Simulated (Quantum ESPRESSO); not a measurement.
# BaF2 (Frankdicksonite): converging a phonon run, part 5 of 8

Which settings are enough for the phonons of BaF2 (Frankdicksonite)?

Quantum ESPRESSO 7.5; DFT LDA, scalar-relativistic, plane waves, PseudoDojo norm-conserving pseudopotentials.

So far. Step 19 (The series together: ecutwfc): The loosest runs are far off; in its optical modes the run next to the reference lies 0.00 cm⁻¹ from it. Step 28 (Zone-centre response, k mesh 8×8×8): The highest optical mode without the LO-TO term lies at 258.8 cm⁻¹, +0.0 from the run before, and the lowest at 202.2 cm⁻¹. The relaxed cell has a = 6.060 Å (conventional setting).

### Step 30. Linear response at Γ, k mesh 12×12×12

It starts from a fresh copy of the ground state of step 29.

ph.in reads:

```
phonons
&INPUTPH
  prefix = 'x'
  outdir = './tmp'
  fildyn = 's.dyn'
  tr2_ph = 1.0d-18
  epsil  = .true.
/
0.000000000000 0.000000000000 0.000000000000
```

On the command line:

```sh
> OMP_NUM_THREADS=1 mpirun -n 8 ph.x -nk 8 -in ph.in > ph.out
```

The program printed:

```text
[banners, grids, parts of the stress and lines that vanish by symmetry left out]
[banner, memory and clock lines left out]
Program PHONON v.7.5

[...]
Exchange-correlation= PW
                           (   1   4   0   0   0   0   0)
[...]
kinetic-energy cut-off    =      84.0000  Ry
     charge density cut-off    =     336.0000  Ry
     convergence threshold     =      1.0E-18
[...]
Exchange-correlation= PW
                           (   1   4   0   0   0   0   0)
[...]
q = (   0.0000000   0.0000000   0.0000000 )
     49 Sym.Ops. (with q -> -q+G )
     G cutoff =  558.0721  (  39189 G-vectors)     FFT grid: ( 48, 48, 48)
     number of k points=    72
[...]
Mode symmetry, O_h (m-3m)  point group:
[...]
Dielectric constant
[...]
End of electric fields calculation
          Dielectric constant in cartesian axis
          (       2.449178978       0.000000000      -0.000000000 )
[...]
Effective charges Sum: Mean:        0.00007
[...]
Effective charges (d Force / dE) in cartesian axis with asr applied:
           atom    1  Ba    Mean Z*:        2.61751
[...]
atom    2  F     Mean Z*:       -1.30876
[...]
atom    3  F     Mean Z*:       -1.30876
[...]
q = (    0.000000000   0.000000000   0.000000000 )
[...]
freq (    1) =       0.047679 [THz] =       1.590412 [cm-1]
     freq (    2) =       0.047679 [THz] =       1.590412 [cm-1]
     freq (    3) =       0.047679 [THz] =       1.590412 [cm-1]
     freq (    4) =       6.061904 [THz] =     202.203347 [cm-1]
     freq (    5) =       6.061904 [THz] =     202.203347 [cm-1]
     freq (    6) =       6.061904 [THz] =     202.203347 [cm-1]
     freq (    7) =       7.757367 [THz] =     258.757904 [cm-1]
     freq (    8) =       7.757367 [THz] =     258.757904 [cm-1]
     freq (    9) =       7.757367 [THz] =     258.757904 [cm-1]
[...]
Mode symmetry, O_h (m-3m)  point group:
     freq (   1-   3) =          1.6  [cm-1]   --> T_1u G_15  G_4- I
     freq (   4-   6) =        202.2  [cm-1]   --> T_1u G_15  G_4- I
     freq (   7-   9) =        258.8  [cm-1]   --> T_2g G_25' G_5+ R
```

The job ended after 6.3 min (8 MPI ranks of Intel Xeon at 2.70GHz, shared host).

The highest optical mode without the LO-TO term lies at 258.8 cm⁻¹, +0.0 from the run before, and the lowest at 202.2 cm⁻¹.

### Step 31. The series together: k divisions

No sum rule. Series, by row:

| k divisions (longest) | mode 1 (cm⁻¹) | mode 2 (cm⁻¹) | mode 3 (cm⁻¹) | mode 4 (cm⁻¹) | mode 5 (cm⁻¹) | mode 6 (cm⁻¹) | mode 7 (cm⁻¹) | mode 8 (cm⁻¹) | mode 9 (cm⁻¹) | mean ε∞ | pressure (GPa) | CPU time (s) |
| --- | --- | --- | --- | --- | --- | --- | --- | --- | --- | --- | --- | --- |
| 2 | 0.89 | 0.89 | 0.89 | 197.9 | 197.9 | 197.9 | 260.2 | 260.2 | 260.2 | 2.565 | 0.66 | 417.6 |
| 3 | -1.1 | -1.1 | -1.1 | 201.9 | 201.9 | 201.9 | 258.4 | 258.4 | 258.4 | 2.456 | -0.01 | 436.2 |
| 4 | -0.35 | -0.35 | -0.35 | 202.2 | 202.2 | 202.2 | 258.8 | 258.8 | 258.8 | 2.45 | -0.01 | 575.6 |
| 6 | -0.84 | -0.84 | -0.84 | 202.2 | 202.2 | 202.2 | 258.7 | 258.7 | 258.7 | 2.449 | -0.01 | 839.1 |
| 8 | 1.45 | 1.45 | 1.45 | 202.2 | 202.2 | 202.2 | 258.8 | 258.8 | 258.8 | 2.449 | -0.01 | 1570 |
| 12 | 1.59 | 1.59 | 1.59 | 202.2 | 202.2 | 202.2 | 258.8 | 258.8 | 258.8 | 2.449 | -0.01 | 3126 |

Shifts of the modes along the series. Frequency less that of the tightest run against k divisions:

| k divisions | optical mode 1 (cm⁻¹) | optical mode 4 (cm⁻¹) |
| --- | --- | --- |
| 2.00 | -4.3 | 1.43 |
| 3.00 | -0.28 | -0.37 |
| 4.00 | -0.02 | 0 |
| 6.00 | -0.03 | -0.03 |
| 8.00 | 0 | -0.01 |
| 12.00 | 0 | 0 |

The optical modes lie up to 4.3 cm⁻¹ from the reference run of the series, and 0.01 cm⁻¹ in the run next to it. These are the frequencies of ph.x before the sum rule.

### Step 32. Self-consistent run for the response, ecutrho 336 Ry

scf.in reads:

```
&CONTROL
  calculation = 'scf'
  prefix      = 'x'
  outdir      = './tmp'
  pseudo_dir  = './pseudo'
  tprnfor     = .true.
  tstress     = .true.
/
&SYSTEM
  ibrav       = 0
  nat         = 3
  ntyp        = 2
  ecutwfc     = 84.0
  occupations = 'fixed'
  nbnd        = 14
/
&ELECTRONS
  conv_thr         = 1.0d-12
  mixing_beta      = 0.7
  electron_maxstep = 100
/
ATOMIC_SPECIES
 Ba    137.3270  Ba.upf
 F      18.9984  F.upf
CELL_PARAMETERS angstrom
    -3.029992242    0.000000000    3.029992242
     0.000000000    3.029992242    3.029992242
    -3.029992242    3.029992242    0.000000000
ATOMIC_POSITIONS crystal
 Ba     0.000000000   0.000000000   0.000000000
 F      0.750000000   0.750000000   0.750000000
 F      0.250000000   0.250000000   0.250000000
K_POINTS automatic
 8 8 8 0 0 0
```

On the command line:

```sh
> OMP_NUM_THREADS=1 mpirun -n 8 pw.x -nk 8 -in scf.in > scf.out
```

The program printed:

```text
[banners, grids, parts of the stress and lines that vanish by symmetry left out]
[banner, memory and clock lines left out]
Program PWSCF v.7.5

[...]
kinetic-energy cutoff     =      84.0000  Ry
     charge density cutoff     =     336.0000  Ry
     scf convergence threshold =      1.0E-12
[...]
Exchange-correlation= SLA  PW   NOGX NOGC
                           (   1   4   0   0   0   0   0)
[...]
48 Sym. Ops., with inversion, found
[...]
number of k points=    29
[...]
End of self-consistent calculation
[...]
highest occupied, lowest unoccupied level (ev):     3.4694   10.1814
!    total energy              =    -155.16845010 Ry
[...]
convergence has been achieved in  12 iterations
[...]
atom    1 type  1   force =    -0.00000000   -0.00000000    0.00000000
     atom    2 type  2   force =    -0.00000000    0.00000000    0.00000000
     atom    3 type  2   force =    -0.00000000   -0.00000000   -0.00000000
     Total force =     0.000000     Total SCF correction =     0.000000
[...]
total   stress  (Ry/bohr**3)                   (kbar)     P=       -0.10
[...]
XML data file, charge density, pseudopotentials, collected wavefunctions
```

Run time: 7.7 s. Hardware: 8 MPI ranks.

### Step 33. Zone-centre response, ecutrho 336 Ry

The density cutoff sets the real-space grid. Four times the wave cutoff is exact for the density of norm-conserving files; finer grids help exchange and correlation, core corrections and augmentation charges.

It starts from a fresh copy of the ground state of step 32.

ph.in is that of step 30.

On the command line:

```sh
> OMP_NUM_THREADS=1 mpirun -n 8 ph.x -nk 8 -in ph.in > ph.out
```

The program printed:

```text
[banners, grids, parts of the stress and lines that vanish by symmetry left out]
[banner, memory and clock lines left out]
Program PHONON v.7.5

[...]
Exchange-correlation= PW
                           (   1   4   0   0   0   0   0)
[...]
kinetic-energy cut-off    =      84.0000  Ry
     charge density cut-off    =     336.0000  Ry
     convergence threshold     =      1.0E-18
[...]
Exchange-correlation= PW
                           (   1   4   0   0   0   0   0)
[...]
q = (   0.0000000   0.0000000   0.0000000 )
     49 Sym.Ops. (with q -> -q+G )
     G cutoff =  558.0721  (  39189 G-vectors)     FFT grid: ( 48, 48, 48)
     number of k points=    29
[...]
Mode symmetry, O_h (m-3m)  point group:
[...]
Dielectric constant
[...]
End of electric fields calculation
          Dielectric constant in cartesian axis
          (       2.449192090       0.000000000      -0.000000000 )
[...]
Effective charges Sum: Mean:       -0.00009
[...]
Effective charges (d Force / dE) in cartesian axis with asr applied:
           atom    1  Ba    Mean Z*:        2.61734
[...]
atom    2  F     Mean Z*:       -1.30867
[...]
atom    3  F     Mean Z*:       -1.30867
[...]
q = (    0.000000000   0.000000000   0.000000000 )
[...]
freq (    1) =       0.043459 [THz] =       1.449630 [cm-1]
     freq (    2) =       0.043459 [THz] =       1.449630 [cm-1]
     freq (    3) =       0.043459 [THz] =       1.449630 [cm-1]
     freq (    4) =       6.061764 [THz] =     202.198667 [cm-1]
     freq (    5) =       6.061764 [THz] =     202.198667 [cm-1]
     freq (    6) =       6.061764 [THz] =     202.198667 [cm-1]
     freq (    7) =       7.757232 [THz] =     258.753418 [cm-1]
     freq (    8) =       7.757232 [THz] =     258.753418 [cm-1]
     freq (    9) =       7.757232 [THz] =     258.753418 [cm-1]
[...]
Mode symmetry, O_h (m-3m)  point group:
     freq (   1-   3) =          1.4  [cm-1]   --> T_1u G_15  G_4- I
     freq (   4-   6) =        202.2  [cm-1]   --> T_1u G_15  G_4- I
     freq (   7-   9) =        258.8  [cm-1]   --> T_2g G_25' G_5+ R
```

Elapsed: 2.6 min, on 8 MPI ranks.

The highest optical mode without the LO-TO term lies at 258.8 cm⁻¹, and the lowest at 202.2 cm⁻¹.

### Step 34. Self-consistent run for the response, ecutrho 504 Ry

Edit scf.in of step 32 so:

```diff
@@ -13,2 +13,3 @@
   ecutwfc     = 84.0
+  ecutrho     = 504.0
   occupations = 'fixed'
```

On the command line:

```sh
> OMP_NUM_THREADS=1 mpirun -n 8 pw.x -nk 8 -in scf.in > scf.out
```

The program printed:

```text
[banners, grids, parts of the stress and lines that vanish by symmetry left out]
[banner, memory and clock lines left out]
Program PWSCF v.7.5

[...]
kinetic-energy cutoff     =      84.0000  Ry
     charge density cutoff     =     504.0000  Ry
     scf convergence threshold =      1.0E-12
[...]
Exchange-correlation= SLA  PW   NOGX NOGC
                           (   1   4   0   0   0   0   0)
[...]
48 Sym. Ops., with inversion, found
[...]
number of k points=    29
[...]
End of self-consistent calculation
[...]
highest occupied, lowest unoccupied level (ev):     3.4694   10.1814
!    total energy              =    -155.16845010 Ry
[...]
convergence has been achieved in  12 iterations
[...]
atom    1 type  1   force =    -0.00000000    0.00000000   -0.00000000
     atom    2 type  2   force =     0.00000000    0.00000000    0.00000000
     atom    3 type  2   force =     0.00000000    0.00000000    0.00000000
     Total force =     0.000000     Total SCF correction =     0.000000
[...]
total   stress  (Ry/bohr**3)                   (kbar)     P=       -0.10
[...]
XML data file, charge density, pseudopotentials, collected wavefunctions
```

The job ended after 9.8 s (8 MPI ranks; 76 s of CPU time).

### Step 35. Zone-centre response, ecutrho 504 Ry

It starts from a fresh copy of the ground state of step 34.

ph.in is that of step 33.

On the command line:

```sh
> OMP_NUM_THREADS=1 mpirun -n 8 ph.x -nk 8 -in ph.in > ph.out
```

The program printed:

```text
[banners, grids, parts of the stress and lines that vanish by symmetry left out]
[banner, memory and clock lines left out]
Program PHONON v.7.5

[...]
Exchange-correlation= PW
                           (   1   4   0   0   0   0   0)
[...]
kinetic-energy cut-off    =      84.0000  Ry
     charge density cut-off    =     504.0000  Ry
     convergence threshold     =      1.0E-18
[...]
Exchange-correlation= PW
                           (   1   4   0   0   0   0   0)
[...]
q = (   0.0000000   0.0000000   0.0000000 )
     49 Sym.Ops. (with q -> -q+G )
     G cutoff =  837.1081  (  71537 G-vectors)     FFT grid: ( 60, 60, 60)
     G cutoff =  558.0721  (  39189 G-vectors)  smooth grid: ( 48, 48, 48)
     number of k points=    29
[...]
Mode symmetry, O_h (m-3m)  point group:
[...]
Dielectric constant
[...]
End of electric fields calculation
          Dielectric constant in cartesian axis
[...]
Effective charges Sum: Mean:       -0.00005
[...]
Effective charges (d Force / dE) in cartesian axis with asr applied:
           atom    1  Ba    Mean Z*:        2.61735
[...]
atom    2  F     Mean Z*:       -1.30867
[...]
atom    3  F     Mean Z*:       -1.30867
[...]
q = (    0.000000000   0.000000000   0.000000000 )
[...]
freq (    1) =       0.043451 [THz] =       1.449369 [cm-1]
     freq (    2) =       0.043451 [THz] =       1.449369 [cm-1]
     freq (    3) =       0.043451 [THz] =       1.449369 [cm-1]
     freq (    4) =       6.061765 [THz] =     202.198705 [cm-1]
     freq (    5) =       6.061765 [THz] =     202.198705 [cm-1]
     freq (    6) =       6.061765 [THz] =     202.198705 [cm-1]
     freq (    7) =       7.757233 [THz] =     258.753442 [cm-1]
     freq (    8) =       7.757233 [THz] =     258.753442 [cm-1]
     freq (    9) =       7.757233 [THz] =     258.753442 [cm-1]
[...]
Mode symmetry, O_h (m-3m)  point group:
     freq (   1-   3) =          1.4  [cm-1]   --> T_1u G_15  G_4- I
     freq (   4-   6) =        202.2  [cm-1]   --> T_1u G_15  G_4- I
     freq (   7-   9) =        258.8  [cm-1]   --> T_2g G_25' G_5+ R
```

Run time: 3.1 min. Hardware: 8 MPI ranks; 25 min of CPU time.

The highest optical mode without the LO-TO term lies at 258.8 cm⁻¹, +0.0 from the run before, and the lowest at 202.2 cm⁻¹.

### Step 36. Ground state, ecutrho 672 Ry

Edit scf.in of step 34 so:

```diff
@@ -13,3 +13,3 @@
   ecutwfc     = 84.0
-  ecutrho     = 504.0
+  ecutrho     = 672.0
   occupations = 'fixed'
```

On the command line:

```sh
> OMP_NUM_THREADS=1 mpirun -n 8 pw.x -nk 8 -in scf.in > scf.out
```

The program printed:

```text
[banners, grids, parts of the stress and lines that vanish by symmetry left out]
[banner, memory and clock lines left out]
Program PWSCF v.7.5

[...]
kinetic-energy cutoff     =      84.0000  Ry
     charge density cutoff     =     672.0000  Ry
     scf convergence threshold =      1.0E-12
[...]
Exchange-correlation= SLA  PW   NOGX NOGC
                           (   1   4   0   0   0   0   0)
[...]
48 Sym. Ops., with inversion, found
[...]
number of k points=    29
[...]
End of self-consistent calculation
[...]
highest occupied, lowest unoccupied level (ev):     3.4694   10.1814
!    total energy              =    -155.16845010 Ry
[...]
convergence has been achieved in  12 iterations
[...]
atom    1 type  1   force =     0.00000000   -0.00000000    0.00000000
     atom    2 type  2   force =    -0.00000000   -0.00000000    0.00000000
     atom    3 type  2   force =     0.00000000    0.00000000    0.00000000
     Total force =     0.000000     Total SCF correction =     0.000000
[...]
total   stress  (Ry/bohr**3)                   (kbar)     P=       -0.10
[...]
XML data file, charge density, pseudopotentials, collected wavefunctions
```

Wall time 8.6 s (8 MPI ranks).

### Step 37. Zone-centre response, ecutrho 672 Ry

It starts from a fresh copy of the ground state of step 36.

ph.in is that of step 35.

On the command line:

```sh
> OMP_NUM_THREADS=1 mpirun -n 8 ph.x -nk 8 -in ph.in > ph.out
```

The program printed:

```text
[banners, grids, parts of the stress and lines that vanish by symmetry left out]
[banner, memory and clock lines left out]
Program PHONON v.7.5

[...]
Exchange-correlation= PW
                           (   1   4   0   0   0   0   0)
[...]
kinetic-energy cut-off    =      84.0000  Ry
     charge density cut-off    =     672.0000  Ry
     convergence threshold     =      1.0E-18
[...]
Exchange-correlation= PW
                           (   1   4   0   0   0   0   0)
[...]
q = (   0.0000000   0.0000000   0.0000000 )
     49 Sym.Ops. (with q -> -q+G )
     G cutoff = 1116.1442  ( 110659 G-vectors)     FFT grid: ( 72, 72, 72)
     G cutoff =  558.0721  (  39189 G-vectors)  smooth grid: ( 48, 48, 48)
     number of k points=    29
[...]
Mode symmetry, O_h (m-3m)  point group:
[...]
Dielectric constant
[...]
End of electric fields calculation
          Dielectric constant in cartesian axis
[...]
Effective charges Sum: Mean:       -0.00005
[...]
Effective charges (d Force / dE) in cartesian axis with asr applied:
           atom    1  Ba    Mean Z*:        2.61735
[...]
atom    2  F     Mean Z*:       -1.30867
[...]
atom    3  F     Mean Z*:       -1.30867
[...]
q = (    0.000000000   0.000000000   0.000000000 )
[...]
freq (    1) =       0.043408 [THz] =       1.447947 [cm-1]
     freq (    2) =       0.043408 [THz] =       1.447947 [cm-1]
     freq (    3) =       0.043408 [THz] =       1.447947 [cm-1]
     freq (    4) =       6.061765 [THz] =     202.198709 [cm-1]
     freq (    5) =       6.061765 [THz] =     202.198709 [cm-1]
     freq (    6) =       6.061765 [THz] =     202.198709 [cm-1]
     freq (    7) =       7.757233 [THz] =     258.753441 [cm-1]
     freq (    8) =       7.757233 [THz] =     258.753441 [cm-1]
     freq (    9) =       7.757233 [THz] =     258.753441 [cm-1]
[...]
Mode symmetry, O_h (m-3m)  point group:
     freq (   1-   3) =          1.4  [cm-1]   --> T_1u G_15  G_4- I
     freq (   4-   6) =        202.2  [cm-1]   --> T_1u G_15  G_4- I
     freq (   7-   9) =        258.8  [cm-1]   --> T_2g G_25' G_5+ R
```

It took 4.2 min on 8 MPI ranks.

The highest optical mode without the LO-TO term lies at 258.8 cm⁻¹, +0.0 from the run before, and the lowest at 202.2 cm⁻¹.

### Step 38. Self-consistent run for the response, ecutrho 840 Ry

Edit scf.in of step 36 so:

```diff
@@ -13,3 +13,3 @@
   ecutwfc     = 84.0
-  ecutrho     = 672.0
+  ecutrho     = 840.0
   occupations = 'fixed'
```

On the command line:

```sh
> OMP_NUM_THREADS=1 mpirun -n 8 pw.x -nk 8 -in scf.in > scf.out
```

The program printed:

```text
[banners, grids, parts of the stress and lines that vanish by symmetry left out]
[banner, memory and clock lines left out]
Program PWSCF v.7.5

[...]
kinetic-energy cutoff     =      84.0000  Ry
     charge density cutoff     =     840.0000  Ry
     scf convergence threshold =      1.0E-12
[...]
Exchange-correlation= SLA  PW   NOGX NOGC
                           (   1   4   0   0   0   0   0)
[...]
48 Sym. Ops., with inversion, found
[...]
number of k points=    29
[...]
End of self-consistent calculation
[...]
highest occupied, lowest unoccupied level (ev):     3.4694   10.1814
!    total energy              =    -155.16845010 Ry
[...]
convergence has been achieved in  12 iterations
[...]
atom    1 type  1   force =    -0.00000000   -0.00000000    0.00000000
     atom    2 type  2   force =     0.00000000    0.00000000    0.00000000
     atom    3 type  2   force =    -0.00000000   -0.00000000   -0.00000000
     Total force =     0.000000     Total SCF correction =     0.000000
[...]
total   stress  (Ry/bohr**3)                   (kbar)     P=       -0.10
[...]
XML data file, charge density, pseudopotentials, collected wavefunctions
```

It took 11 s on 8 MPI ranks; 84 s of CPU time.

### Step 39. Linear response at Γ, ecutrho 840 Ry

It starts from a fresh copy of the ground state of step 38.

ph.in is that of step 37.

On the command line:

```sh
> OMP_NUM_THREADS=1 mpirun -n 8 ph.x -nk 8 -in ph.in > ph.out
```

The program printed:

```text
[banners, grids, parts of the stress and lines that vanish by symmetry left out]
[banner, memory and clock lines left out]
Program PHONON v.7.5

[...]
Exchange-correlation= PW
                           (   1   4   0   0   0   0   0)
[...]
kinetic-energy cut-off    =      84.0000  Ry
     charge density cut-off    =     840.0000  Ry
     convergence threshold     =      1.0E-18
[...]
Exchange-correlation= PW
                           (   1   4   0   0   0   0   0)
[...]
q = (   0.0000000   0.0000000   0.0000000 )
     49 Sym.Ops. (with q -> -q+G )
     G cutoff = 1395.1802  ( 154261 G-vectors)     FFT grid: ( 75, 75, 75)
     G cutoff =  558.0721  (  39189 G-vectors)  smooth grid: ( 48, 48, 48)
     number of k points=    29
[...]
Mode symmetry, O_h (m-3m)  point group:
[...]
Dielectric constant
[...]
End of electric fields calculation
          Dielectric constant in cartesian axis
[...]
Effective charges Sum: Mean:       -0.00005
[...]
Effective charges (d Force / dE) in cartesian axis with asr applied:
           atom    1  Ba    Mean Z*:        2.61735
[...]
atom    2  F     Mean Z*:       -1.30867
[...]
atom    3  F     Mean Z*:       -1.30867
[...]
q = (    0.000000000   0.000000000   0.000000000 )
[...]
freq (    1) =      -0.029804 [THz] =      -0.994157 [cm-1]
     freq (    2) =      -0.029804 [THz] =      -0.994157 [cm-1]
     freq (    3) =      -0.029804 [THz] =      -0.994157 [cm-1]
     freq (    4) =       6.060376 [THz] =     202.152378 [cm-1]
     freq (    5) =       6.060376 [THz] =     202.152378 [cm-1]
     freq (    6) =       6.060376 [THz] =     202.152378 [cm-1]
     freq (    7) =       7.757232 [THz] =     258.753404 [cm-1]
     freq (    8) =       7.757232 [THz] =     258.753404 [cm-1]
     freq (    9) =       7.757232 [THz] =     258.753404 [cm-1]
[...]
Mode symmetry, O_h (m-3m)  point group:
     freq (   1-   3) =         -1.0  [cm-1]   --> T_1u G_15  G_4- I
     freq (   4-   6) =        202.2  [cm-1]   --> T_1u G_15  G_4- I
     freq (   7-   9) =        258.8  [cm-1]   --> T_2g G_25' G_5+ R
```

It took 4.2 min on 8 MPI ranks.

The highest optical mode without the LO-TO term lies at 258.8 cm⁻¹, +0.0 from the run before, and the lowest at 202.2 cm⁻¹.

(Part 5 of 8 ends here.)

[Host names and launcher messages were left out of these logs when they were recorded.]

[Logs are printed without paths, hosts, clocks, repeated set-up lines and the standing remarks that a program may print on its own settings, such as how far it seeks lower states.]

[Hosts, paths, dates, database ids (printed as entryN), source tags and the programs' standing remarks are cut or masked in the printed files.]
